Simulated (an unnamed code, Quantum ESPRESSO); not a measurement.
# CaS (Oldhamite): third-order response, part 2 of 3

Wanted: vibrational spectra of CaS (Oldhamite) from linear and non-linear response.

Quantum ESPRESSO 8.0 development, patched; DFT LDA, scalar-relativistic, plane waves, PseudoDojo norm-conserving pseudopotentials.

So far. Step 2 (A probe with smearing): A gap of 2.1 eV opens on this mesh, so the crystal is taken as an insulator; the start stands at -3.9 GPa. Step 4 (Self-consistent run for the response): The cell stands at -0.0030 GPa, close enough for phonons. The relaxed cell has a = 5.562 Å (conventional setting).

The database entry behind the starting cell differs from later determinations by our own check (0.1 to 0.3 % short, probably kX units), so it need not match the best structure at ambient conditions.

### 5. Zone-centre response

At q = 0 one unit cell holds all displacements; symmetry groups them into irreducible representations that are solved one by one. The response to a field gives ε∞ and the Born charges, which polar modes need. Third-order response adds the Raman tensors.

Input file ph.in:

```
phonons
&INPUTPH
  prefix = 'x'
  outdir = './tmp'
  fildyn = 'g.dyn'
  tr2_ph = 1.0d-18
  epsil  = .true.
  lraman = .true.
  elop   = .true.
/
0.000000000000 0.000000000000 0.000000000000
```

The run is started by

```
> OMP_NUM_THREADS=1 mpirun -n 2 ph.x -nk 2 -in ph.in > ph.out
```

The log of the run:

```text
[banners, grids, parts of the stress and lines that vanish by symmetry left out]
[banner, memory and clock lines left out]
Program PHONON v.8.0dev

     Dynamical matrices for q-points given in input
     (   1q-points):
       N         xq(1)         xq(2)         xq(3)
       1   0.000000000   0.000000000   0.000000000

     ./tmp/x.save/

     IMPORTANT: XC functional enforced from input :
     Exchange-correlation= PW
                           (   1   4   0   0   0   0   0)
     Any further DFT definition will be discarded
     Please, verify this is what you really want

     G-vector sticks info

     Reading collected, re-writing distributed wavefunctions in ./tmp/

     Number and degeneracy of irreps per q-point
       N         xq(1)         xq(2)         xq(3)   N irreps
       1   0.000000000   0.000000000   0.000000000       2
        3   3

     Calculation of q =    0.0000000   0.0000000   0.0000000

     phonons

     bravais-lattice index     =            2
     lattice parameter (alat)  =      10.5110  a.u.
     unit-cell volume          =     290.3198 (a.u.)^3
     number of atoms/cell      =            2
     number of atomic types    =            2
     kinetic-energy cut-off    =      72.0000  Ry
     charge density cut-off    =     288.0000  Ry
     convergence threshold     =      1.0E-18
     beta                      =       0.7000
     number of iterations used =            4
     Exchange-correlation= PW
                           (   1   4   0   0   0   0   0)

     celldm(1)=   10.51104  celldm(2)=    0.00000  celldm(3)=    0.00000
     celldm(4)=    0.00000  celldm(5)=    0.00000  celldm(6)=    0.00000

     crystal axes: (cart. coord. in units of alat)
               a(1) = ( -0.5000  0.0000  0.5000 )
               a(2) = (  0.0000  0.5000  0.5000 )
               a(3) = ( -0.5000  0.5000  0.0000 )

     reciprocal axes: (cart. coord. in units 2 pi/alat)
               b(1) = ( -1.0000 -1.0000  1.0000 )
               b(2) = (  1.0000  1.0000  1.0000 )
               b(3) = ( -1.0000  1.0000 -1.0000 )

     Atoms inside the unit cell:

     Cartesian axes

     site n.  atom      mass           positions (alat units)
        1  Ca     40.0780   tau(    1) = (    0.00000    0.00000    0.00000  )
        2  S      32.0600   tau(    2) = (   -0.50000    0.50000    0.50000  )

     Computing dynamical matrix for
                    q = (   0.0000000   0.0000000   0.0000000 )

     49 Sym.Ops. (with q -> -q+G )

     G cutoff =  805.9792  (  23973 G-vectors)     FFT grid: ( 45, 45, 45)
     number of k points=    29
                       cart. coord. in units 2pi/alat
        k(    1) = (   0.0000000   0.0000000   0.0000000), wk =   0.0039062
        k(    2) = (  -0.1250000   0.1250000  -0.1250000), wk =   0.0312500
        k(    3) = (  -0.2500000   0.2500000  -0.2500000), wk =   0.0312500
        [... further k-points left out ...]

     PseudoPot. # 1 for Ca read from file:
     ./pseudo/Ca.upf
     Pseudo is Norm-conserving + core correction, Zval = 10.0

     PseudoPot. # 2 for S  read from file:
     ./pseudo/S.upf
     Pseudo is Norm-conserving + core correction, Zval =  6.0

     Mode symmetry, O_h (m-3m)  point group:

     Electric field:
     Dielectric constant
     Born effective charges as d Force / d E
     Raman tensor
     Electro-optic tensor

     Atomic displacements:
     There are    2 irreducible representations

     Representation     1      3 modes -  To be done

     Representation     2      3 modes -  To be done

     Alpha used in Ewald sum =   2.8000

     Electric Fields Calculation

     The passes end when |ddv_scf|^2 is under  6.1E-20 (on this mesh; tr2_ph alone asks  1.0E-18)

      iter #   1   av.it.:   7.5
      thresh= 1.000E-02 alpha_mix =  0.700 |ddv_scf|^2 =  8.609E-08

      [... iterations left out ...]
      iter #   8   av.it.:  14.1
      thresh= 4.061E-10 alpha_mix =  0.700 |ddv_scf|^2 =  1.892E-20

     End of electric fields calculation

          Dielectric constant in cartesian axis

          (       5.423024765       0.000000000      -0.000000000 )
          (       0.000000000       5.423024765       0.000000000 )
          (       0.000000000      -0.000000000       5.423024765 )

          Effective charges (d Force / dE) in cartesian axis without acoustic sum rule applied (asr)

           atom    1  Ca    Mean Z*:        2.35719
      Ex  (        2.35719        0.00000        0.00000 )
      Ey  (        0.00000        2.35719       -0.00000 )
      Ez  (        0.00000        0.00000        2.35719 )
           atom    2  S     Mean Z*:       -2.36036
      Ex  (       -2.36036       -0.00000       -0.00000 )
      Ey  (       -0.00000       -2.36036        0.00000 )
      Ez  (       -0.00000        0.00000       -2.36036 )

          Effective charges Sum: Mean:       -0.00317
             -0.00317        0.00000       -0.00000
              0.00000       -0.00317        0.00000
             -0.00000        0.00000       -0.00317

          Effective charges (d Force / dE) in cartesian axis with asr applied:
           atom    1  Ca    Mean Z*:        2.35878
      E*x (        2.35878        0.00000        0.00000 )
      E*y (        0.00000        2.35878       -0.00000 )
      E*z (        0.00000       -0.00000        2.35878 )
           atom    2  S     Mean Z*:       -2.35878
      E*x (       -2.35878       -0.00000       -0.00000 )
      E*y (       -0.00000       -2.35878        0.00000 )
      E*z (       -0.00000        0.00000       -2.35878 )

     Calling punch_plot_e
     Writing on file  drho

     Computing Pc [DH,Drho] |psi>

     Derivative coefficient:  0.001000    Threshold: 1.00E-12
     Message from routine dhdrhopsi:
     some bands at k + dk did not converge to eth_ns: the Raman tensors may be inaccurate, compare with a run at another eth_ns or dek
     Non-scf  u_k: avg # of iterations = 26.4
     Non-scf Du_k: avg # of iterations = 34.8

          Dielectric constant from finite-differences

          (       5.423184748      -0.000000000      -0.000000000 )
          (      -0.000000000       5.423184748      -0.000000000 )
          (       0.000000000      -0.000000000       5.423184748 )

              Electro-optic tensor is defined as
            the derivative of the dielectric tensor
              with respect to one electric field
                 units are Rydberg a.u.

            to obtain the static chi^2 multiply by 1/2

            to convert to pm/Volt multiply per 2.7502

          Electro-optic tensor in cartesian axis:

          (      -0.000000000      -0.000000000      -0.000000000 )
          (       0.000000000      -0.000000000       0.000000000 )
          (      -0.000000000       0.000000000      -0.000000000 )

          (      -0.000000000      -0.000000000      -0.000000000 )
          (      -0.000000000      -0.000000000      -0.000000000 )
          (       0.000000000       0.000000000      -0.000000000 )

          (       0.000000000       0.000000000      -0.000000000 )
          (       0.000000000       0.000000000      -0.000000000 )
          (      -0.000000000       0.000000000      -0.000000000 )

          Electro-optic tensor: contribution #   1

          (      -0.000000000      -0.000000000       0.000000000 )
          (       0.000000000       0.000000000      -0.000000000 )
          (      -0.000000000      -0.000000000      -0.000000000 )

          (      -0.000000000       0.000000000       0.000000000 )
          (       0.000000000       0.000000000       0.000000000 )
          (      -0.000000000      -0.000000000      -0.000000000 )

          (      -0.000000000      -0.000000000      -0.000000000 )
          (      -0.000000000      -0.000000000      -0.000000000 )
          (      -0.000000000      -0.000000000      -0.000000000 )

          Electro-optic tensor: contribution #   2

          (       0.000000000      -0.000000000       0.000000000 )
          (       0.000000000      -0.000000000       0.000000000 )
          (       0.000000000       0.000000000      -0.000000000 )

          (       0.000000000       0.000000000       0.000000000 )
          (       0.000000000      -0.000000000      -0.000000000 )
          (       0.000000000      -0.000000000       0.000000000 )

          (      -0.000000000      -0.000000000       0.000000000 )
          (       0.000000000       0.000000000      -0.000000000 )
          (      -0.000000000       0.000000000      -0.000000000 )

     Computing Second order response

      iter #   1   av.it.:  11.2
      thresh= 1.000E-02 alpha_mix =  0.700 |ddv_scf|^2 =  1.085E-07

      [... iterations left out ...]
      iter #  11   av.it.:  14.7
      thresh= 1.317E-11 alpha_mix =  0.700 |ddv_scf|^2 =  1.725E-22

          Raman tensor (au^-1) in cartesian axis

           atom      1
          (      -0.000000000      -0.000000000       0.000000000 )
          (      -0.000000000      -0.000000000       0.000000000 )
          (      -0.000000000      -0.000000000       0.000000000 )

          (      -0.000000000       0.000000000       0.000000000 )
          (       0.000000000       0.000000000       0.000000000 )
          (       0.000000000       0.000000000       0.000000000 )

          (       0.000000000      -0.000000000      -0.000000000 )
          (       0.000000000      -0.000000000      -0.000000000 )
          (      -0.000000000      -0.000000000       0.000000000 )

           atom      2
          (      -0.000000000       0.000000000       0.000000000 )
          (       0.000000000       0.000000000       0.000000000 )
          (       0.000000000       0.000000000       0.000000000 )

          (      -0.000000000      -0.000000000      -0.000000000 )
          (      -0.000000000      -0.000000000      -0.000000000 )
          (      -0.000000000      -0.000000000      -0.000000000 )

          (       0.000000000       0.000000000       0.000000000 )
          (       0.000000000       0.000000000       0.000000000 )
          (       0.000000000       0.000000000       0.000000000 )

     Raman tensor (A^2)

     atom #    1    pol.  1
     -0.649306087157E-21     -0.927580124510E-22      0.642170855430E-22
     -0.927580124510E-22     -0.563683306433E-21      0.221192183537E-21
     -0.292544500807E-21     -0.135569402813E-21      0.592224233341E-21
     atom #    1    pol.  2
     -0.606494696795E-21      0.606494696795E-21      0.335355891169E-21
      0.149839866267E-21      0.107028475905E-21      0.103460860041E-20
[...]
atom #    1    pol.  3
[...]
atom #    2    pol.  1
[...]
atom #    2    pol.  2
[...]
atom #    2    pol.  3
[...]
0.492330989163E-21      0.123439508877E-20      0.127720647913E-20

     Representation #   1 modes #   1   2   3

     Self-consistent Calculation

     The passes end when |ddv_scf|^2 is under  6.1E-20 (on this mesh; tr2_ph alone asks  1.0E-18)

      iter #   1   av.it.:   7.1
      thresh= 1.000E-02 alpha_mix =  0.700 |ddv_scf|^2 =  1.344E-07

      [... iterations left out ...]
      iter #   9   av.it.:  14.8
      thresh= 2.696E-11 alpha_mix =  0.700 |ddv_scf|^2 =  3.500E-21

     End of self-consistent calculation

     Convergence has been achieved

     Representation #   2 modes #   4   5   6

     Self-consistent Calculation

     The passes end when |ddv_scf|^2 is under  6.1E-20 (on this mesh; tr2_ph alone asks  1.0E-18)

      iter #   1   av.it.:   8.8
      thresh= 1.000E-02 alpha_mix =  0.700 |ddv_scf|^2 =  9.025E-07

      [... iterations left out ...]
      iter #   8   av.it.:  14.3
      thresh= 7.347E-10 alpha_mix =  0.700 |ddv_scf|^2 =  1.247E-20

     End of self-consistent calculation

     Convergence has been achieved

     Number of q in the star =    1
     List of q in the star:
          1   0.000000000   0.000000000   0.000000000

          Dielectric constant in cartesian axis

          (       5.423024765       0.000000000      -0.000000000 )
          (       0.000000000       5.423024765       0.000000000 )
          (       0.000000000      -0.000000000       5.423024765 )

          Effective charges (d Force / dE) in cartesian axis without acoustic sum rule applied (asr)

           atom    1  Ca    Mean Z*:        2.35719
      Ex  (        2.35719        0.00000        0.00000 )
      Ey  (        0.00000        2.35719       -0.00000 )
      Ez  (        0.00000        0.00000        2.35719 )
           atom    2  S     Mean Z*:       -2.36036
      Ex  (       -2.36036       -0.00000       -0.00000 )
      Ey  (       -0.00000       -2.36036        0.00000 )
      Ez  (       -0.00000        0.00000       -2.36036 )

          Effective charges Sum: Mean:       -0.00317
             -0.00317        0.00000       -0.00000
              0.00000       -0.00317        0.00000
             -0.00000        0.00000       -0.00317

          Effective charges (d Force / dE) in cartesian axis with asr applied:
           atom    1  Ca    Mean Z*:        2.35878
      E*x (        2.35878        0.00000        0.00000 )
      E*y (        0.00000        2.35878       -0.00000 )
      E*z (        0.00000       -0.00000        2.35878 )
           atom    2  S     Mean Z*:       -2.35878
      E*x (       -2.35878       -0.00000       -0.00000 )
      E*y (       -0.00000       -2.35878        0.00000 )
      E*z (       -0.00000        0.00000       -2.35878 )

     Diagonalizing the dynamical matrix

     q = (    0.000000000   0.000000000   0.000000000 )

 **************************************************************************
     freq (    1) =      -0.033800 [THz] =      -1.127436 [cm-1]
     freq (    2) =      -0.033800 [THz] =      -1.127436 [cm-1]
     freq (    3) =      -0.033800 [THz] =      -1.127436 [cm-1]
     freq (    4) =       7.272395 [THz] =     242.580987 [cm-1]
     freq (    5) =       7.272395 [THz] =     242.580987 [cm-1]
     freq (    6) =       7.272395 [THz] =     242.580987 [cm-1]
 **************************************************************************

     Mode symmetry, O_h (m-3m)  point group:

     freq (   1-   3) =         -1.1  [cm-1]   --> T_1u G_15  G_4- I
     freq (   4-   6) =        242.6  [cm-1]   --> T_1u G_15  G_4- I
```

Hardware: 2 MPI ranks of Intel Xeon Platinum 8488C (Sapphire Rapids), shared host.

Numbers from this step:

| Item | Value |
| --- | --- |
| miss of the charge sum rule | 0.003170 e |
| largest acoustic frequency at the zone centre before the sum rule | -1.13 cm⁻¹ |
| highest optical zone-centre mode (no LO-TO term) | 242.6 cm⁻¹ |
| lowest optical zone-centre mode | 242.6 cm⁻¹ |
| mean high-frequency dielectric constant | 5.423 |
| largest Born charge in size (third of the trace) | 2.360 e |

Born charge (rows field, columns displacement), before the sum rule (e), principal values of the symmetric part by kind of site:

| atom | atoms with these values | low | middle | high | mean |
| --- | --- | --- | --- | --- | --- |
| Ca1 | 1 | 2.36 | 2.36 | 2.36 | 2.36 |
| S2 | 1 | -2.36 | -2.36 | -2.36 | -2.36 |

In full for Ca1:

```
2.36 0.00 0.00
0.00 2.36 0.00
0.00 0.00 2.36
```

High-frequency dielectric tensor:

```
5.42 0.00 0.00
0.00 5.42 0.00
0.00 0.00 5.42
```

The acoustic modes at Γ come out as far as 1.1 cm⁻¹ from zero, where they should vanish, a small numerical error; the Born charges miss their sum rule by 0.0032 e, which is good.

### 6. Zone-centre analysis

A rigid shift of the crystal must cost nothing, but grids and finite bases break this; the acoustic sum rule is imposed before the matrix is diagonalised again. With Born charges the intensities follow, and the static dielectric tensor.

Input file dynmat.in:

```
&INPUT
  fildyn = 'g.dyn'
  asr    = 'simple'
  fileig = 'dynmat.eig'
  lperm  = .true.
/
```

The run is started by

```
> dynmat.x -in dynmat.in > dynmat.out
```

The log of the run:

```text
[banner, memory and clock lines left out]
Program DYNMAT v.8.0dev

     Reading Dynamical Matrix from file g.dyn
     ...Force constants read
     ...epsilon and Z* read
     ...Raman cross sections read
     A direction for q was not specified:TO-LO splitting will be absent

     Polarizability (A^3 units)
     multiply by 0.404148 for Clausius-Mossotti correction (not under assume_isolated = 'mt')
        15.142218    0.000000    0.000000
         0.000000   15.142218   -0.000000
        -0.000000    0.000000   15.142218

     IR activities are in (D/A)^2/amu units

# mode   [cm-1]    [THz]      IR
    1     -0.00   -0.0000    0.0000
    2     -0.00   -0.0000    0.0000
    3      0.00    0.0000    0.0000
    4    242.58    7.2725    7.2067
    5    242.58    7.2725    7.2067
    6    242.58    7.2725    7.2067

Electronic dielectric permittivity tensor (relative, adimensional)
         5.423025    0.000000    0.000000
         0.000000    5.423025   -0.000000
        -0.000000    0.000000    5.423025

 ... with zone-center polar mode contributions
        11.494439   -0.000000   -0.000000
        -0.000000   11.494439    0.000000
         0.000000    0.000000   11.494439
```

This step gave:

```
mean static dielectric constant : 11.49
```

Unit eigenvectors of the mass-weighted matrix after the sum rule; no LO-TO term. The modes at Γ (shares of kinetic energy by element, %):

| mode | frequency (cm⁻¹) | symmetry | Ca % | S % |
| --- | --- | --- | --- | --- |
| 1 | 0.0 | acoustic | 56 | 44 |
| 2 | 0.0 | acoustic | 56 | 44 |
| 3 | 0.0 | acoustic | 56 | 44 |
| 4 | 242.6 | T1u | 44 | 56 |
| 5 | 242.6 | T1u | 44 | 56 |
| 6 | 242.6 | T1u | 44 | 56 |

Displacements in mode 5 (242.6 cm⁻¹), the largest set to 1:
```
Ca1  0.00 -0.29 -0.80
S2   0.00  0.36  1.00
```

Degenerate modes summed, no LO-TO term. Lines of the infrared spectrum (strongest = 100):

| position (cm⁻¹) | lines merged | label | IR intensity, relative |
| --- | --- | --- | --- |
| 243 | 3 | T1u | 100 |

Static dielectric tensor (ions relaxed, fixed cell):

```
11.49  0.00  0.00
 0.00 11.49  0.00
 0.00  0.00 11.49
```

The rule moves no optical mode by more than 0.1 cm⁻¹.

### 7. Sum rules set otherwise (asr no)

Without the rule the raw error of the acoustic modes shows.

Input file dynmat.in:

```
&INPUT
  fildyn = 'g.dyn'
  asr    = 'no'
  fileig = 'dynmat.eig'
  lperm  = .true.
/
```

The run is started by

```
> dynmat.x -in dynmat.in > dynmat.out
```

The log of the run:

```text
[banner, memory and clock lines left out]
Program DYNMAT v.8.0dev

     Reading Dynamical Matrix from file g.dyn
     ...Force constants read
     ...epsilon and Z* read
     ...Raman cross sections read
     A direction for q was not specified:TO-LO splitting will be absent

     Polarizability (A^3 units)
     multiply by 0.404148 for Clausius-Mossotti correction (not under assume_isolated = 'mt')
        15.142218    0.000000    0.000000
         0.000000   15.142218   -0.000000
        -0.000000    0.000000   15.142218

     IR activities are in (D/A)^2/amu units

# mode   [cm-1]    [THz]      IR
    1     -1.13   -0.0338    0.0000
    2     -1.13   -0.0338    0.0000
    3     -1.13   -0.0338    0.0000
    4    242.58    7.2724    7.2078
    5    242.58    7.2724    7.2078
    6    242.58    7.2724    7.2078

Electronic dielectric permittivity tensor (relative, adimensional)
         5.423025    0.000000    0.000000
         0.000000    5.423025   -0.000000
        -0.000000    0.000000    5.423025

 ... with zone-center polar mode contributions
        11.495443    0.000000   -0.000000
         0.000000   11.495443   -0.000000
        -0.000000   -0.000000   11.495443
```

Read from the output:

```
mean static dielectric constant : 11.50
```

Zone-centre frequencies as printed; negative means imaginary. Modes:

| mode | frequency (cm⁻¹) |
| --- | --- |
| 1 | -1.13 |
| 2 | -1.13 |
| 3 | -1.13 |
| 4 | 242.6 |
| 5 | 242.6 |
| 6 | 242.6 |

Against the first rule no mode moves by more than 1.2 cm⁻¹.

[end of part 2 of 3]

[Host names and launcher messages were left out of these logs when they were recorded.]

[Logs are printed without paths, hosts, clocks, repeated set-up lines and the standing remarks that a program may print on its own settings, such as how far it seeks lower states.]

[Hosts, paths, dates, database ids (printed as entryN), source tags and the programs' standing remarks are cut or masked in the printed files.]
